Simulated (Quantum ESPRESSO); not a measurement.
# Calculated records

## NaF (Villiaumite): modes at Γ and the response to a field

It takes space group Fm-3m (No. 225, cubic). Conventional cell: a = 4.502 Å, b = 4.502 Å, c = 4.502 Å, α = 90.00°, β = 90.00°, γ = 90.00°. Nearest to Na lie 6 F at 2.25 Å. F has 6 Na at 2.25 Å nearest. Farther neighbours and most contacts between anions are not listed.

```
Na F
1.0
     0.00000    2.25122    2.25122
     2.25122    0.00000    2.25122
     2.25122    2.25122    0.00000
Na F
1 1
Direct
  0.00000 0.00000 0.00000
  0.50000 0.50000 0.50000
```

| Item | Value |
| --- | --- |
| method | DFT LDA, scalar-relativistic, plane waves, PseudoDojo norm-conserving pseudopotentials |
| program | Quantum ESPRESSO 7.5 |
| settings of one run | cutoff 88 Ry, 8×8×8 k-mesh, fixed occupations, response threshold 1.00e-18, field response on, q point (0, 0, 0) |
| notes | The database entry behind the starting cell differs from later determinations by our own check (0.1 to 0.3 % short, probably kX units). Left out of this account: PBE with PseudoDojo NC, since it is gradient-corrected and no frozen-mode check or second program bears its response out; PBEsol with PseudoDojo NC, since it is gradient-corrected and no frozen-mode check or second program bears its response out. What is said of the levels holds for those shown. These are harmonic frequencies at zero temperature: anharmonic shifts and linewidths and thermal expansion are left out. |
| space group after relaxation | Fm-3m |
| volume per atom | 11.4 Å³ |
| gap on the k-mesh | 6.48 eV |
| highest optical zone-centre mode (no LO-TO term) | 275.9 cm⁻¹ |
| highest mode moved by the LO-TO term | 428.1 cm⁻¹ |
| mean high-frequency dielectric constant | 1.93 |
| largest Born charge in size (third of the trace) | 0.999 e |
| mean static dielectric constant | 4.65 |
| imaginary optical modes at the zone centre (no q mesh in this session) | none |

At the LDA level the optical modes of NaF (Villiaumite) at the zone centre (no LO-TO term) lie at 276 cm⁻¹. Along the directions run, the highest mode that the macroscopic field moves lies at 428 cm⁻¹.

Wall times in the study that this comes from, which may hold more runs than are used here (NaF, 2 atoms), on shared hosts:

| program | run | level | k-mesh | cutoff | hardware | runs | wall time |
| --- | --- | --- | --- | --- | --- | --- | --- |
| Quantum ESPRESSO's pw.x | SCF | LDA | 6×6×6 | 88 Ry | 4 MPI ranks of Intel Xeon at 2.70GHz | 1 | 3.4 s |
| Quantum ESPRESSO's pw.x | cell relaxation | LDA | 8×8×8 | 106 Ry | 4 MPI ranks of Intel Xeon at 2.70GHz | 1 | 32 s |
| Quantum ESPRESSO's pw.x | SCF | LDA | 8×8×8 | 88 Ry | 4 MPI ranks of Intel Xeon at 2.70GHz | 1 | 4.8 s |
| Quantum ESPRESSO's ph.x | phonons by linear response | LDA | 8×8×8 | 88 Ry | 4 MPI ranks of Intel Xeon at 2.70GHz | 1 | 40 s |
| Quantum ESPRESSO's dynmat.x | zone-centre modes, IR and Raman | LDA | 8×8×8 | 88 Ry | 1 thread of Intel Xeon at 2.70GHz | 3 | 0.68 to 0.73 s each |
| Quantum ESPRESSO's dynmat.x | zone-centre modes, IR and Raman (altered settings) | LDA | 8×8×8 | 88 Ry | 1 thread of Intel Xeon at 2.70GHz | 1 | 0.67 s |
| Quantum ESPRESSO's pw.x | SCF | PBE | 8×8×8 | 88 Ry | 4 MPI ranks of Intel Xeon at 2.70GHz | 3 | 3.7 to 7.7 s each |
| Quantum ESPRESSO's pw.x | cell relaxation | PBE | 8×8×8 | 106 Ry | 4 MPI ranks of Intel Xeon at 2.70GHz | 1 | 24 s |
| Quantum ESPRESSO's ph.x | phonons by linear response | PBE | 8×8×8 | 88 Ry | 4 MPI ranks of Intel Xeon at 2.70GHz | 1 | 69 s |
| Quantum ESPRESSO's dynmat.x | zone-centre modes, IR and Raman | PBE | 8×8×8 | 88 Ry | 1 thread of Intel Xeon at 2.70GHz | 2 | 0.68 to 0.71 s each |
| Quantum ESPRESSO's pw.x | SCF | PBEsol | 8×8×8 | 88 Ry | 4 MPI ranks of Intel Xeon at 2.70GHz | 3 | 4.5 to 9.7 s each |
| Quantum ESPRESSO's pw.x | cell relaxation | PBEsol | 8×8×8 | 106 Ry | 4 MPI ranks of Intel Xeon at 2.70GHz | 1 | 24 s |
| Quantum ESPRESSO's ph.x | phonons by linear response | PBEsol | 8×8×8 | 88 Ry | 4 MPI ranks of Intel Xeon at 2.70GHz | 1 | 62 s |
| Quantum ESPRESSO's dynmat.x | zone-centre modes, IR and Raman | PBEsol | 8×8×8 | 88 Ry | 1 thread of Intel Xeon at 2.70GHz | 2 | 0.71 s each |

Each time is that of one step. Some steps read the files of earlier runs, which need not all be listed here.

[Host names and launcher messages were left out of these logs when they were recorded.]

[Logs are printed without paths, hosts, clocks, repeated set-up lines and the standing remarks that a program may print on its own settings, such as how far it seeks lower states.]

[Hosts, paths, dates, database ids (printed as entryN), source tags and the programs' standing remarks are cut or masked in the printed files.]
